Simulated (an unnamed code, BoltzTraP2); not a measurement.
**Strain and the band edges of PbSe**

Wanted: volume and shear deformation potentials of PbSe, with elastic constants from the same runs. The cell was relaxed beforehand at this level; its volume lies 9.2 % under that of the starting entry.

Method: DFT LDA, scalar-relativistic, plane waves, PAW, in the unnamed code.

### Step 1. The starting structure

The structure is orthorhombic, space group Cmcm (No. 63). Conventional cell: a = 4.197 Å, b = 11.653 Å, c = 4.369 Å, α = 90.00°, β = 90.00°, γ = 90.00°. Nearest to Pb lie 5 Se at 2.80 to 3.03 Å. Nearest to Se lie 5 Pb at 2.80 to 3.03 Å. Farther neighbours and most contacts between anions are not listed.

Structure file:

```cif
data_structure
_symmetry_space_group_name_H-M 'Cmcm'
_symmetry_Int_Tables_number 63
_cell_length_a 4.1971
_cell_length_b 11.6530
_cell_length_c 4.3689
_cell_angle_alpha 90.000
_cell_angle_beta 90.000
_cell_angle_gamma 90.000
_cell_volume 213.68
loop_
_atom_site_label
_atom_site_type_symbol
_atom_site_symmetry_multiplicity
_atom_site_Wyckoff_symbol
_atom_site_fract_x
_atom_site_fract_y
_atom_site_fract_z
_atom_site_occupancy
Pb1 Pb 4 c 0.50000 0.87362 0.75000 1
Se1 Se 4 c 0.50000 0.63347 0.75000 1
```

### Step 2. Tight relaxation

The runs that follow take small differences, which need a base closer to rest than an ordinary relaxation gives.

The input, input.yaml:

```yaml
crystal:
  lattice:
    - [2.0985589122, -5.8265026857, 0.0]
    - [2.0985589122, 5.8265026857, 0.0]
    - [0.0, 0.0, 4.3688956415]
  atoms:
    - { symbol: Pb, position: [0.626383593, 0.373616407, 0.75] }
    - { symbol: Pb, position: [0.373616407, 0.626383593, 0.25] }
    - { symbol: Se, position: [0.8665324634, 0.1334675366, 0.75] }
    - { symbol: Se, position: [0.1334675366, 0.8665324634, 0.25] }
kpoints:
  mp_grid: { grid: [8, 8, 6] }
hamiltonian:
  xc: lda
scf:
  occupations: { method: fixed }
output:
  forces: true
  stress: true
  eigenvalues: true
relax:
  adjacent_minimum: "off"
  f_tol: 0.001
  max_steps: 60
  cell: { stress_tol: 0.01 }
```

Command:

```
> dft run input.yaml --threads 2 --pin off --max-ram 5120MiB --backend cpu --events-out ev --progress --plain --runs-dir out
```

Numbers of over 12 decimals in the logs are rounded to 6 here.

The log of the run:

```text
Engine: dft, x86_64-unknown-linux-gnu
Pseudopotentials: kind: paw
Pseudopotential: Pb, paw, valence charge 14, recommended cutoff 420 eV (normal), Pb.paw
Pseudopotential: Se, paw, valence charge 16, recommended cutoff 420 eV (normal), Se.paw
Functional definition: SPW92
  exchange = slater_x
  correlation = pw_c
Crystal: 4 atoms, lattice volume = 106.839 Å³
Basis set: ecut = 420 eV, 2063 PW (Γ)
[...]
cell:  # Å, volume = 106.8018 Å³
    - [2.098053, -5.826847, 0]
    - [2.098053, 5.826847, 0]
    - [0, 0, 4.368158]
  atoms:
    - { symbol: Pb, position: [0.626348, 0.373652, 0.750000] }
    - { symbol: Pb, position: [0.373652, 0.626348, 0.25] }
    - { symbol: Se, position: [0.866590, 0.133410, 0.750000] }
    - { symbol: Se, position: [0.133410, 0.866590, 0.25] }
[key lines of the parts left out:]
SCF converged after 5 iterations
Free energy (F): -33973.143374 eV
Fermi energy:    9.262393 eV
P = ⅓ Tr σ = 0.0005 GPa (0.005 kbar)
```

Run time: 9.3 s. Hardware: 2 threads of AMD EPYC 9R45, shared host; peak memory 0.62 GiB.

Little changed from the start: no atom moved by 0.005 Å and no cell edge by 0.1 %.

This step gave:

* free energy: -33973.1434 eV
* pressure: 5.03e-4 GPa
* energy per atom: -8493.2858 eV
* volume per atom: 26.70 Å³
* VBM k: 0.125, 0.25, 0
* CBM k: 0.375, 0.375, 0
* gap on the ground-state mesh: 0.8114 eV
* direct gap on the ground-state mesh: 0.9518 eV

### Step 3. Effective masses

Central differences along 13 directions give the curvature at each extremum. Two step lengths are used, which the caption names.

The input, input.yaml:

```yaml
crystal:
  lattice:
    - [2.0980527452, -5.8268473988, 0.0]
    - [2.0980527452, 5.8268473988, 0.0]
    - [0.0, 0.0, 4.3681579262]
  atoms:
    - { symbol: Pb, position: [0.6263483538, 0.3736516462, 0.75] }
    - { symbol: Pb, position: [0.3736516462, 0.6263483538, 0.25] }
    - { symbol: Se, position: [0.8665900195, 0.1334099805, 0.75] }
    - { symbol: Se, position: [0.1334099805, 0.8665900195, 0.25] }
kpoints:
  mp_grid: { grid: [8, 8, 6] }
hamiltonian:
  xc: lda
scf:
  occupations: { method: gaussian, width: 0.01 }
  n_extra_bands: 10
output:
  eigenvalues: true
  eigenstates:
    kpoints:
      - [0.209207136, 0.209207136, 0.0]
      - [0.21187846, 0.21187846, 0.0]
      - [0.201788163, 0.216626108, 0.0]
      - [0.209207136, 0.209207136, 0.005561711]
      - [0.205850041, 0.216342053, 0.0]
      - [0.216342053, 0.205850041, 0.0]
      - [0.211096047, 0.211096047, 0.003932724]
      - [0.211096047, 0.211096047, -0.003932724]
      [... 257 more points cut here ...]
checkpoint:
  read: start.run
  write: ck
  compress: false
  write_wavefunctions: false
  write_every: 100000
```

The log of the run:

```text
[...]
Crystal: 4 atoms, lattice volume = 106.802 Å³
Basis set: ecut = 420 eV, 2063 PW (Γ)
Bands: 40, of which v1, the nominal top of the filled ones, is band 30 counted from 1 (29 counted from 0)
Symmetry: 8 space group operations
[...]
k-points: 84 of 384
[...]
--- Band table (eV; the first three rows and the last of 84) ---
  k-point 0: bands = [... 26 lower, 6.9278, 7.2970, 7.7496, 8.6318, 13.4553, 13.5740, 14.0399, 14.5263, ... 6 higher]
  k-point 1: bands = [... 26 lower, 7.1442, 7.5026, 8.0637, 8.4113, 13.0018, 13.2365, 13.3568, 13.7959, ... 6 higher]
  k-point 2: bands = [... 26 lower, 7.7112, 7.9999, 8.4052, 8.7909, 11.5676, 11.5710, 11.9136, 12.2950, ... 6 higher]
  k-point 83: bands = [... 26 lower, 8.3191, 8.3191, 8.6655, 8.6655, 10.4781, 10.4781, 12.0600, 12.0600, ... 6 higher]
[key lines of the parts left out:]
SCF converged after 7 iterations
Free energy (F): -33973.143374 eV
Fermi energy:    9.668135 eV
```

It took 7.7 s on 2 threads; peak memory 0.81 GiB; 15 s of CPU time.

This step gave:

```yaml
gap: 0.552 eV
least_direct_gap_at_the_extrema: 0.5536 eV
```

Principal masses from central differences at 0.008 and 0.03 1/Å; none where several bands meet, where no mass tensor could be fitted or where the gap at the point is too small for a parabola; further search points (duplicates, points on the flank of a listed extremum, points without a mass tensor) are left out. Band extrema:

```
      band              point      k1       k2     k3  valleys in the zone  degeneracy  E - E_VBM (eV)  direct gap there (eV)  m1 (m_e)  m2 (m_e)  m3 (m_e)  DOS mass of one valley (m_e)  conductivity mass (m_e)  non-parabolicity (1/eV)
conduction     Γ-SIGMA_0 0.74  0.2092   0.2092      0                    2           1           0.552                 0.5538    0.0756    0.0958     0.136                        0.0994                   0.0966                      1.3
conduction     (-0.61,0.39,0)  0.3891   0.3891      0                    2           1          0.6745                  1.561    0.0655      0.56      1.33                         0.365                    0.169                     0.48
   valence     Γ-SIGMA_0 0.73  0.2072   0.2072      0                    2           1               0                 0.5536    0.0786     0.114     0.719                         0.186                    0.131                      2.1
   valence  (0.31,-0.31,0.39)  0.3146  -0.3146  0.393                    4           1         -0.0479                 0.9969     0.111     0.116        14                         0.565                     0.17                      1.1
```

The refined gap is 0.552 eV, 259 meV under the value on the ground-state mesh, which misses an extremum. Spin–orbit coupling is left out, and with these heavy atoms it can move the edges and change the masses.

### Step 4. Strained cell: uniform, +0.5 %

Uniform scaling of the cell gives the volume potentials and the stiffness against it.

The cell differs from the one that the last finished run ended in (a 6.193 → 6.224 Å, b 6.193 → 6.224 Å, c 4.368 → 4.390 Å).

The input, input.yaml:

```yaml
crystal:
  lattice:
    - [2.108543009, -5.8559816358, 0.0]
    - [2.108543009, 5.8559816358, 0.0]
    - [0.0, 0.0, 4.3899987158]
  atoms:
    - { symbol: Pb, position: [0.6263483538, 0.3736516462, 0.75] }
    - { symbol: Pb, position: [0.3736516462, 0.6263483538, 0.25] }
    - { symbol: Se, position: [0.8665900195, 0.1334099805, 0.75] }
    - { symbol: Se, position: [0.1334099805, 0.8665900195, 0.25] }
kpoints:
  mp_grid: { grid: [6, 6, 6] }
hamiltonian:
  xc: lda
scf:
  occupations: { method: gaussian, width: 0.01 }
  n_extra_bands: 7
output:
  forces: true
  stress: true
  eigenvalues: true
  eigenstates:
    kpoints:
      - [-0.209207136, -0.209207136, 0.0]
      - [0.5, 0.5, -0.385650916]
      - [-0.389082933, -0.389082933, 0.0]
      - [-0.207220567, -0.207220567, 0.0]
  write_potential: true
  volumetric_format: npy
relax:
  adjacent_minimum: "off"
  f_tol: 0.002
  max_steps: 30
```

The log of the run:

```text
[...]
--- Relaxed structure (4 steps of the walk, 4 accepted, 0 SCFs on fresh bases) ---
  F+E_penalty+E_count = -33973.14100501 eV   max|allowed force component| = 7.531e-5 eV/Å
  atoms:
    - { symbol: Pb, position: [0.627219, 0.372781, 0.75] }
    - { symbol: Pb, position: [0.372781, 0.627219, 0.25] }
    - { symbol: Se, position: [0.866368, 0.133632, 0.75] }
    - { symbol: Se, position: [0.133632, 0.866368, 0.25] }
[key lines of the parts left out:]
SCF converged after 3 iterations
Free energy (F): -33973.141005 eV
Fermi energy:    9.450576 eV
P = ⅓ Tr σ = -0.7092 GPa (-7.092 kbar)
```

Run time: 6.3 s. Hardware: 2 threads; peak memory 0.56 GiB.

The steps of the relaxation:

```
step  energy less that of the first step (eV)  largest force component (eV/Å)
   1                                   0.0000                          0.0602
   2                                  -0.0004                          0.0422
   3                                  -0.0007                          0.0001
   4                                  -0.0007                          0.0001
```

The run keeps the 8 symmetry operations that it works with, so distortions that break them were not tested.

The atoms that moved most (Å):

```
atom     dx      dy     dz  length
 Pb1  0.000  -0.010  0.000   0.010
 Pb2  0.000   0.010  0.000   0.010
```

The relaxed structure:

```xyz
4
Lattice="2.1085 -5.8560 0.0000 2.1085 5.8560 0.0000 0.0000 0.0000 4.3900" Properties=species:S:1:pos:R:3 pbc="T T T"
Pb    2.1085   -1.4900    3.2925
Pb    2.1085    1.4900    1.0975
Se    2.1085   -4.2909    3.2925
Se    2.1085    4.2909    1.0975
```

From the run's Fermi level; bands 1 to 30 are filled. Levels at the listed points:

```
     k1       k2       k3  band 28 (eV)  band 29 (eV)  band 30 (eV)  band 31 (eV)  band 32 (eV)  band 33 (eV)
-0.2092  -0.2092        0        -1.273        -1.248       -0.3164        0.2651         1.334         1.428
    0.5      0.5  -0.3857        -1.306        -1.155       -0.3299        0.3288        0.9207         2.228
-0.3891  -0.3891        0        -1.954        -1.257        -1.173        0.4167         2.303         2.388
-0.2072  -0.2072        0        -1.266        -1.245       -0.3158        0.2681         1.363         1.458
```

The pressure is -0.71 GPa.

First to last step the energy falls by 0.001 eV; the largest move, 0.010 Å, is that of Pb1 and 1 other atom alike.

### Step 5. Strained cell: uniform, -0.5 %

The same strain reversed: the difference of the two runs gives the linear term.

The cell differs from the one that the last finished run ended in (a 6.224 → 6.162 Å, b 6.224 → 6.162 Å, c 4.390 → 4.346 Å).

Edit input.yaml of step 4 so:

```diff
@@ -2,5 +2,5 @@
   lattice:
-    - [2.108543009, -5.8559816358, 0.0]
-    - [2.108543009, 5.8559816358, 0.0]
-    - [0.0, 0.0, 4.3899987158]
+    - [2.0875624815, -5.7977131618, 0.0]
+    - [2.0875624815, 5.7977131618, 0.0]
+    - [0.0, 0.0, 4.3463171365]
   atoms:
```

The log of the run:

```text
[...]
Crystal: 4 atoms, lattice volume = 105.208 Å³
Basis set: ecut = 420 eV, 2031 PW (Γ)
Bands: 37, of which v1, the nominal top of the filled ones, is band 30 counted from 1 (29 counted from 0)
Symmetry: 8 space group operations
[...]
k-points: 52 of 216
[...]
--- Relaxed structure (4 steps of the walk, 4 accepted, 0 SCFs on fresh bases) ---
  F+E_penalty+E_count = -33973.14118227 eV   max|allowed force component| = 5.982e-4 eV/Å
  atoms:
    - { symbol: Pb, position: [0.625251, 0.374749, 0.75] }
    - { symbol: Pb, position: [0.374749, 0.625251, 0.25] }
    - { symbol: Se, position: [0.866616, 0.133384, 0.75] }
    - { symbol: Se, position: [0.133384, 0.866616, 0.25] }
[key lines of the parts left out:]
SCF converged after 3 iterations
Free energy (F): -33973.141182 eV
Fermi energy:    9.908815 eV
P = ⅓ Tr σ = 0.7384 GPa (7.384 kbar)
```

Elapsed: 6 s, on 2 threads; peak memory 0.55 GiB; 12 s of CPU time.

Step by step:

```
step  energy less that of the first step (eV)  largest force component (eV/Å)
   1                                   0.0000                          0.0710
   2                                  -0.0004                          0.0543
   3                                  -0.0009                          0.0006
   4                                  -0.0009                          0.0006
```

Forces are held to the 8 operations that the run works with; a distortion that breaks them can't arise in this run.

The atoms that moved most (Å):

```
atom     dx      dy     dz  length
 Pb1  0.000   0.013  0.000   0.013
 Pb2  0.000  -0.013  0.000   0.013
```

Final coordinates:

```xyz
4
Lattice="2.0876 -5.7977 0.0000 2.0876 5.7977 0.0000 0.0000 0.0000 4.3463" Properties=species:S:1:pos:R:3 pbc="T T T"
Pb    2.0876   -1.4523    3.2597
Pb    2.0876    1.4523    1.0866
Se    2.0876   -4.2511    3.2597
Se    2.0876    4.2511    1.0866
```

From the run's Fermi level; bands 1 to 30 are filled. Levels at the listed points:

```
     k1       k2       k3  band 28 (eV)  band 29 (eV)  band 30 (eV)  band 31 (eV)  band 32 (eV)  band 33 (eV)
-0.2092  -0.2092        0        -1.281        -1.276        -0.273        0.2591         1.333          1.38
    0.5      0.5  -0.3857        -1.346        -1.159       -0.2977        0.3203        0.9389         2.253
-0.3891  -0.3891        0        -1.976        -1.287        -1.177        0.3448         2.303         2.436
-0.2072  -0.2072        0        -1.274        -1.274       -0.2692        0.2583         1.363         1.411
```

The pressure is 0.74 GPa.

### Step 6. Strained cell: along x, +0.5 %

A stretch along x gives the potentials and stresses for that axis.

Edit input.yaml of step 5 so:

```diff
@@ -2,5 +2,5 @@
   lattice:
-    - [2.0875624815, -5.7977131618, 0.0]
-    - [2.0875624815, 5.7977131618, 0.0]
-    - [0.0, 0.0, 4.3463171365]
+    - [2.108543009, -5.8268473988, 0.0]
+    - [2.108543009, 5.8268473988, 0.0]
+    - [0.0, 0.0, 4.3681579262]
   atoms:
```

The log of the run:

```text
[...]
Crystal: 4 atoms, lattice volume = 107.336 Å³
Basis set: ecut = 420 eV, 2079 PW (Γ)
Bands: 37, of which v1, the nominal top of the filled ones, is band 30 counted from 1 (29 counted from 0)
Symmetry: 8 space group operations
[...]
k-points: 52 of 216
[...]
--- Relaxed structure (3 steps of the walk, 3 accepted, 0 SCFs on fresh bases) ---
  F+E_penalty+E_count = -33973.14383623 eV   max|allowed force component| = 2.275e-5 eV/Å
  atoms:
    - { symbol: Pb, position: [0.626469, 0.373531, 0.750000] }
    - { symbol: Pb, position: [0.373531, 0.626469, 0.250000] }
    - { symbol: Se, position: [0.866564, 0.133436, 0.750000] }
    - { symbol: Se, position: [0.133436, 0.866564, 0.250000] }
[key lines of the parts left out:]
SCF converged after 4 iterations
Free energy (F): -33973.143836 eV
Fermi energy:    9.593499 eV
P = ⅓ Tr σ = -0.2868 GPa (-2.868 kbar)
```

Wall time 5 s (2 threads); peak memory 0.56 GiB.

No atom moved by 0.005 Å in the relaxation.

From the run's Fermi level; bands 1 to 30 are filled. Levels at the listed points:

```
     k1       k2       k3  band 28 (eV)  band 29 (eV)  band 30 (eV)  band 31 (eV)  band 32 (eV)  band 33 (eV)
-0.2092  -0.2092        0        -1.261        -1.237       -0.2881         0.283         1.361         1.423
    0.5      0.5  -0.3857        -1.327        -1.152       -0.3334        0.3177        0.9391         2.218
-0.3891  -0.3891        0        -1.942        -1.253         -1.18        0.4069         2.298         2.416
-0.2072  -0.2072        0        -1.254        -1.235       -0.2867        0.2847          1.39         1.453
```

### Step 7. Strained cell: along x, -0.5 %

The opposite sign, so that central differences cancel the even orders.

The cell differs from the one that the last finished run ended in (γ 140.2 → 140.6°; other edges change by under 0.2 %).

Edit input.yaml of step 6 so:

```diff
@@ -2,4 +2,4 @@
   lattice:
-    - [2.108543009, -5.8268473988, 0.0]
-    - [2.108543009, 5.8268473988, 0.0]
+    - [2.0875624815, -5.8268473988, 0.0]
+    - [2.0875624815, 5.8268473988, 0.0]
     - [0.0, 0.0, 4.3681579262]
```

The log of the run:

```text
[...]
Crystal: 4 atoms, lattice volume = 106.268 Å³
Basis set: ecut = 420 eV, 2039 PW (Γ)
Bands: 37, of which v1, the nominal top of the filled ones, is band 30 counted from 1 (29 counted from 0)
Symmetry: 8 space group operations
[...]
k-points: 52 of 216
[...]
--- Relaxed structure (4 steps of the walk, 4 accepted, 0 SCFs on fresh bases) ---
  F+E_penalty+E_count = -33973.14401156 eV   max|allowed force component| = 1.370e-4 eV/Å
  atoms:
    - { symbol: Pb, position: [0.626000, 0.374000, 0.75] }
    - { symbol: Pb, position: [0.374000, 0.626000, 0.25] }
    - { symbol: Se, position: [0.866468, 0.133532, 0.75] }
    - { symbol: Se, position: [0.133532, 0.866468, 0.25] }
[key lines of the parts left out:]
SCF converged after 2 iterations
Free energy (F): -33973.144012 eV
Fermi energy:    9.761694 eV
P = ⅓ Tr σ = 0.2603 GPa (2.603 kbar)
```

Wall time 6 s (2 threads); peak memory 0.55 GiB.

No atom moved by 0.005 Å in the relaxation.

From the run's Fermi level; bands 1 to 30 are filled. Levels at the listed points:

```
     k1       k2       k3  band 28 (eV)  band 29 (eV)  band 30 (eV)  band 31 (eV)  band 32 (eV)  band 33 (eV)
-0.2092  -0.2092        0        -1.292        -1.286       -0.2996        0.2388         1.306         1.386
    0.5      0.5  -0.3857        -1.324        -1.162       -0.2911        0.3276        0.9179         2.265
-0.3891  -0.3891        0        -1.987        -1.292        -1.171         0.355          2.31         2.409
-0.2072  -0.2072        0        -1.285        -1.284       -0.2971        0.2397         1.336         1.417
```

### Step 8. Strained cell: along y, +0.5 %

A stretch along y gives the potentials and stresses for that axis.

The cell differs from the one that the last finished run ended in (a 6.190 → 6.220 Å, b 6.190 → 6.220 Å).

Edit input.yaml of step 7 so:

```diff
@@ -2,4 +2,4 @@
   lattice:
-    - [2.0875624815, -5.8268473988, 0.0]
-    - [2.0875624815, 5.8268473988, 0.0]
+    - [2.0980527452, -5.8559816358, 0.0]
+    - [2.0980527452, 5.8559816358, 0.0]
     - [0.0, 0.0, 4.3681579262]
```

The log of the run:

```text
[...]
Crystal: 4 atoms, lattice volume = 107.336 Å³
Basis set: ecut = 420 eV, 2067 PW (Γ)
Bands: 37, of which v1, the nominal top of the filled ones, is band 30 counted from 1 (29 counted from 0)
Symmetry: 8 space group operations
[...]
k-points: 52 of 216
[...]
--- Relaxed structure (4 steps of the walk, 4 accepted, 0 SCFs on fresh bases) ---
  F+E_penalty+E_count = -33973.14410775 eV   max|allowed force component| = 7.033e-4 eV/Å
  atoms:
    - { symbol: Pb, position: [0.626644, 0.373356, 0.75] }
    - { symbol: Pb, position: [0.373356, 0.626644, 0.25] }
    - { symbol: Se, position: [0.865999, 0.134001, 0.75] }
    - { symbol: Se, position: [0.134001, 0.865999, 0.25] }
[key lines of the parts left out:]
SCF converged after 2 iterations
Free energy (F): -33973.144108 eV
Fermi energy:    9.600361 eV
P = ⅓ Tr σ = -0.1771 GPa (-1.771 kbar)
```

The job ended after 6.1 s (2 threads; peak memory 0.56 GiB).

From the run's Fermi level; bands 1 to 30 are filled. Levels at the listed points:

```
     k1       k2       k3  band 28 (eV)  band 29 (eV)  band 30 (eV)  band 31 (eV)  band 32 (eV)  band 33 (eV)
-0.2092  -0.2092        0         -1.28        -1.262       -0.2949        0.2678         1.346         1.437
    0.5      0.5  -0.3857        -1.313        -1.157       -0.2995        0.3311        0.9193         2.244
-0.3891  -0.3891        0         -1.99        -1.275        -1.168         0.368         2.334         2.426
-0.2072  -0.2072        0        -1.273         -1.26       -0.2929        0.2692         1.376         1.468
```

[end of part 1 of 2]

[Launcher and loader lines and one remark on files are left out of these logs.]

[Logs are printed without paths, hosts, clocks, repeated set-up lines and the standing remarks that a program may print on its own settings, such as how far it seeks lower states.]

[Hosts, paths, dates, database ids (printed as entryN), source tags and the programs' standing remarks are cut or masked in the printed files.]
